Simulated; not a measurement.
# SiC (F-43m): H_i (antibonding, by C), q = 0, part 2 of 2

Aim: the structure, spin and electronic states of H_i (antibonding, by C) in SiC (F-43m) with charge 0. The model is a cell of 54 host atoms with 1 H put in.

Plane-wave PAW DFT, r2SCAN; relaxation and single points of a defect supercell.

So far: Starting point; Relaxation, r2SCAN.

### Step 3. Levels and charges at this geometry

Level of this step: plane-wave PAW DFT, r2SCAN; single point of a neutral defect supercell on the structure relaxed with r2SCAN; PAW set soft_1.

This run also reports how far each state near the gap is spread, and the spin density at the nuclei.

Contents of q0_M1.point/input.yaml:

```yaml
crystal:
  checkpoint: "../q0_M1.relax.run"
  host: checkpoint
basis:
  ecutwfc: 500
  xc_grid: 2
hamiltonian:
  xc: r2scan
  pseudopotentials: { kind: paw, paw: { folder: soft_1 } }
kpoints:
  mp_grid: { grid: [2, 2, 2], shift: [0.5, 0.5, 0.5] }
magnetization:
  spin_polarized: true
  initial_magnetization: 1
  spin_locking: { lock_magnetization: hard }
scf:
  occupations: { method: fixed }
  max_iter: 60
output:
  forces: true
  eigenvalues: true
  charged_corrections:
    epsilon: 7.06
    static_epsilon: 10.43
    defect_position: [0.465256, 0.465256, 0.2709]
  eigenstates: { localisation: true }
  populations: true
  efg: {}
checkpoint:
  read: "../q0_M1.relax.run"
  write: "../q0_M1.point.run"
  compress: false
  write_wavefunctions: false
  write_every: 100000
```

Started as:

```bash
> dft run input.yaml --threads 4 --pin off --max-ram 7536MiB --backend cpu --events-out ev --progress --plain --runs-dir out
```

Numbers of over 12 decimals in the logs are rounded to 6 here.

The log of the run:

```text
[...]
crystal.checkpoint: the structure is that of <dir>, a `relax` run, at its step 9: its result, under r2scan at a charge of 0 e; 55 atoms read, 0 with a starting moment; crystal.structure_sha256 for this input is
[...]
Crystal: 55 atoms, lattice volume = 558.142 Å³
Basis set: ecut = 500 eV, 14163 PW (Γ), exchange–correlation on 144×144×144 points (8 copies of the dense FFT grid, shifted against one another)
Bands: 164, of which v1, the nominal top of the filled ones, is band 109 counted from 1 (108 counted from 0)
Symmetry: 1 space group operations
[...]
k-points: 4 of 8 (time reversal used)
[...]
Stability of the state it starts from, as read at its close in the collinear treatment: not read, because the mixer in use, unlike msr1, does not test its closes by its own steps (another_mixer); its run was given moments
Starting moments: Σ|m| = 1 μB on 55 of 55 sites; this step starts from the density that it was given
[...]
SCF iter   1: F=—  HF=-24078.769008 eV  |F-HF|=—  |Δ(HF+E_count)|=         —  Δρ=1.72e-6 (↑1.72e-6 ↓1.72e-6)  dr2=5.28e-8  dr2_τ=2.54e-10  dr2_m=7.35e-12  M=1.000 μB ∫|m|=1.038 μB  β_m=1.20  ethr=7.69e-11  ⟨swp⟩=3.2  Hψ=3064  notcnv=0
[...]
SCF iter   2: F=-24078.769008 eV  HF=-24078.769008 eV  |F-HF|=1.08e-8  |Δ(HF+E_count)|=   8.95e-9  Δρ=1.31e-6 (↑1.31e-6 ↓1.31e-6)  dr2=3.04e-8  dr2_τ=1.45e-10  dr2_m=1.00e-12  M=1.000 μB ∫|m|=1.038 μB  ethr=2.43e-11  ⟨swp⟩=2.6  Hψ=2336  notcnv=0
SCF 1 converged in 2 iterations: F = -24078.769008 eV  dr2 = 3.04e-8
[...]
this state was not tested for a lower state beside it, because the mixer in use, unlike msr1, does not test its closes by its own steps (another_mixer; see scf.mixing.algorithm and scf.lower_state_search)
SCF converged after 2 iterations
Magnetization: 1.0000 μB (109.0000 up, 108.0000 down)
Absolute magnetization: 1.0430 μB (∫|ρ↑−ρ↓|, with the PAW one-centre terms)
[...]
Per-site moments (μB) at R_I (Å): [(0.0036585, 0.777352), (-0.000401022, 0.776472), (0.00535568, 0.774888), [... 52 left out ...]
Free energy (F): -24078.769008 eV
[...]
Internal energy: -24078.769008 eV  (E = F + TS)
E sigma→0 (E₀):  -24078.769008 eV
Fermi energy:    11.736840 (↑ 11.941444, ↓ 9.294336) eV
[...]
--- Forces (eV/Å), atoms counted from 1 ---
  atom   1  Si     0.00095080     0.00093464    -0.00133238
  atom   2  C     -0.00162379    -0.00144782     0.00087422
  [... 23 atoms left out ...]
  atom  26  C      0.00117718     0.00139594     0.00193105
  atom  27  Si     0.00321396     0.00233039     0.00025775
  atom  28  C     -0.00302806    -0.00174150     0.01269964
  [... 3 atoms left out ...]
  atom  32  C     -0.00134645     0.00504770    -0.00212994
  atom  33  Si     0.00124491     0.00016968    -0.00126525
  [... 9 atoms left out ...]
  atom  43  Si    -0.00237556    -0.00182982    -0.00063886
  atom  44  C      0.00413191    -0.00150211    -0.00163800
  atom  45  Si     0.00079420    -0.00020792    -0.00031641
  [... 3 atoms left out ...]
  atom  49  Si    -0.00105761    -0.00085976     0.00225352
  [... 5 atoms left out ...]
  atom  55  H      0.00345470     0.00379582    -0.00877222
  max |Σ_I F_I| component: 4.46e-3 eV/Å
--- PAW observables at the nuclei: V_zz in 10²¹ V/m², potentials from the cell's mean, atoms counted from 1 ---
  [... 50 lines on atoms farther from the defect left out ...]
  atom  26  C  V_zz =    -0.064118   η = 0.5910   by run symmetry: allowed
            electrostatic potential = -418.597409 V   contact ρ = 865.590741 e/Å³   contact ρ_s (e/Å³): all electrons +0.192332, valence +0.180741
  atom  27  Si V_zz =    +1.817994   η = 0.0075   by run symmetry: allowed
[...]
atom  28  C  V_zz =    +2.031121   η = 0.5538   by run symmetry: allowed
[...]
atom  32  C  V_zz =    -0.212201   η = 0.6570   by run symmetry: allowed
[...]
atom  33  Si V_zz =    +5.743558   η = 0.3306   by run symmetry: allowed
[...]
atom  43  Si V_zz =    +0.398863   η = 0.6778   by run symmetry: allowed
[...]
atom  44  C  V_zz =    -0.212273   η = 0.6575   by run symmetry: allowed
[...]
atom  45  Si V_zz =    +5.746838   η = 0.3307   by run symmetry: allowed
[...]
atom  49  Si V_zz =    -0.582402   η = 0.9242   by run symmetry: allowed
[...]
atom  55  H  V_zz =    +1.883541   η = 0.3758   by run symmetry: allowed
[...]
--- Band table (eV; the first three rows and the last of 8) ---
[...]
[... further k-points left out ...]
--- Löwdin populations: 55 sites ---
  site symbol       q [e]    m [muB]
     0     Si      2.9531     0.0206
     1      C      4.9718     0.0023
  [... 23 atoms left out ...]
    25      C      4.9792     0.0124
    26     Si      2.9553     0.0307
    27      C      4.9110     0.0095
  [... 3 atoms left out ...]
    31      C      4.9745     0.0081
    32     Si      2.9252     0.0399
  [... 9 atoms left out ...]
    42     Si      2.9598     0.0221
    43      C      4.9745     0.0081
    44     Si      2.9252     0.0399
  [... 3 atoms left out ...]
    48     Si      2.9701     0.0255
  [... 5 atoms left out ...]
    54      H      0.7602     0.0260
  spilling = 0.010693 (of n_electrons = 217.000000)
```

Elapsed: 41 s, on 4 threads of Arm Neoverse V2, shared host; peak memory 2.7 GiB.

From eigenstates.tsv, first k-point; energies on the run's zero. The participation number counts the atoms that a state is spread over, of 55; bands count from 0.

| spin | band | energy (eV) | occupation | participation | largest share on | share |
| --- | --- | --- | --- | --- | --- | --- |
| down | 102 | 8.535 | 1.00 | 37.8 | C34 | 0.04 |
| down | 103 | 8.631 | 1.00 | 39.6 | C2 | 0.04 |
| down | 104 | 8.715 | 1.00 | 40.9 | C50 | 0.04 |
| down | 105 | 8.758 | 1.00 | 42.9 | C2 | 0.03 |
| down | 106 | 9.244 | 1.00 | 37.3 | C6 | 0.04 |
| down | 107 | 9.294 | 1.00 | 40.3 | C6 | 0.03 |
| down | 108 | 12.102 | 0.00 | 42.2 | H55 | 0.06 |
| down | 109 | 12.191 | 0.00 | 49.6 | Si33 | 0.04 |
| down | 110 | 12.264 | 0.00 | 50.4 | Si3 | 0.03 |
| down | 111 | 12.791 | 0.00 | 45.4 | Si29 | 0.05 |
| down | 112 | 12.967 | 0.00 | 50.1 | Si33 | 0.03 |
| up | 103 | 8.613 | 1.00 | 39.5 | C2 | 0.04 |
| up | 104 | 8.706 | 1.00 | 40.9 | C50 | 0.04 |
| up | 105 | 8.752 | 1.00 | 42.9 | C2 | 0.03 |
| up | 106 | 9.234 | 1.00 | 37.3 | C6 | 0.04 |
| up | 107 | 9.287 | 1.00 | 40.3 | C6 | 0.03 |
| up | 108 | 11.941 | 1.00 | 39.1 | H55 | 0.07 |
| up | 109 | 12.089 | 0.00 | 49.0 | Si33 | 0.04 |
| up | 110 | 12.169 | 0.00 | 50.4 | Si3 | 0.03 |
| up | 111 | 12.672 | 0.00 | 45.2 | Si29 | 0.05 |
| up | 112 | 12.878 | 0.00 | 49.6 | Si33 | 0.03 |
| up | 113 | 12.923 | 0.00 | 50.0 | Si33 | 0.03 |

Löwdin populations of the atoms near the centre, and their excess over far atoms of the same element, which can also hold differences between inequivalent host sites (the log counts sites from 0):

| atom | distance from the centre (Å) | electrons | excess |
| --- | --- | --- | --- |
| H55 | 0.48 | 0.760 | - |
| C28 | 1.06 | 4.911 | -0.062 |
| Si27 | 1.90 | 2.955 | 0.002 |
| Si45 | 1.97 | 2.925 | -0.028 |
| Si33 | 1.97 | 2.925 | -0.028 |
| C44 | 2.27 | 4.974 | 0.001 |
| C32 | 2.28 | 4.974 | 0.001 |
| C26 | 2.28 | 4.979 | 0.006 |

The atoms' spheres hold 0.17 of the 1 μB, none over 0.01 μB.

Isotropic hyperfine couplings from the contact spin densities (Fermi contact term with core polarisation, no dipolar part), the largest:

| atom | isotope | distance from the centre (Å) | contact spin density (e/Å³) | A (MHz) |
| --- | --- | --- | --- | --- |
| H55 | 1H | 0.48 | 0.0615 | 40.8 |
| Si29 | 29Si | 3.00 | 0.279 | -36.8 |
| C16 | 13C | 3.31 | 0.203 | 33.8 |
| C40 | 13C | 3.31 | 0.203 | 33.8 |
| C26 | 13C | 2.28 | 0.192 | 32.0 |
| C28 | 13C | 1.06 | 0.169 | 28.1 |
| C44 | 13C | 2.27 | 0.165 | 27.5 |
| C32 | 13C | 2.28 | 0.165 | 27.5 |
| Si45 | 29Si | 1.97 | 0.186 | -24.5 |
| Si33 | 29Si | 1.97 | 0.186 | -24.4 |

From the caveats of place-levels on the r2SCAN run of this state at a 2×2×2 shifted mesh, each cut to its opening words:

- charge 0 (1 μB): a band-filling correction moves a carrier to the host's band edge, which changes its energy by -0.212 eV
- charge 0 (1 μB): its alignment with the host at atomic sites is doubtful: the mean over the far sites moves by -0.0511 eV from their farther parts to their nearer, more than [...]
- charge 0 (1 μB): flagged: stability check not made

### Step 4. Results

| Quantity | Value |
| --- | --- |
| charge | 0 |
| total moment | 1.00 μB, locked in the input |
| energy gained in the first finished relaxation of this state as set up | 2.59 eV, from the start as set up |
| largest displacement from the places given at the start | 0.48 Å |
| neighbours of H55 | C 1.13, Si 1.79, Si 1.79, C 2.17, C 2.17, Si 2.36 Å |
| states at the filling edge | highest filled above lowest empty |

At charge 0 the cell relaxes by 2.59 eV from its start (a figure that depends in part on that start) in its first finished relaxation; after the last one (r2SCAN) atoms stand up to 0.48 Å from the places given at the start. place-levels (r2SCAN) holds charge 0 at 1 μB, and puts (+1/0) at 1.80 eV (with band filling) (no change of the lowest state) and (0/−1) at 0.80 eV (with band filling) (no change of the lowest state) above the valence top, with a gap of 1.71 eV. The energy fell by 2.588 eV from the randomly displaced start; against the sites as typed, H55 ends farthest off, by 0.48 Å, once the mean shift is taken out. Under r2SCAN at a 2×2×2 shifted mesh, the highest filled level lies above the lowest empty one, over k-points or spin channels, which fixed occupations don't describe. Under r2SCAN at a 2×2×2 shifted mesh, the place-levels run that reads this state adds a band-filling term of -0.21 eV, which it does where it finds carriers beyond a band edge of the host. Under r2SCAN the spin or a carrier reads as spread out; as far as it is, those hyperfine couplings shrink as the cell grows and aren't those of a centre alone. What this leaves open: r2SCAN makes the gap too small and tends to spread out bound carriers.

[Logs are printed without paths, hosts, clocks, repeated set-up lines and the standing remarks that a program may print on its own settings, such as how far it seeks lower states.]

[Hosts, paths, dates, database ids (printed as entryN), source tags and the programs' standing remarks are cut or masked in the printed files.]

[A defect's name tells the site on which it was built; relaxed atoms can leave that site.]

[For some hosts the program warned that the k-mesh of the response run may be too coarse for force constants and the static dielectric constant; such warnings are not shown here.]
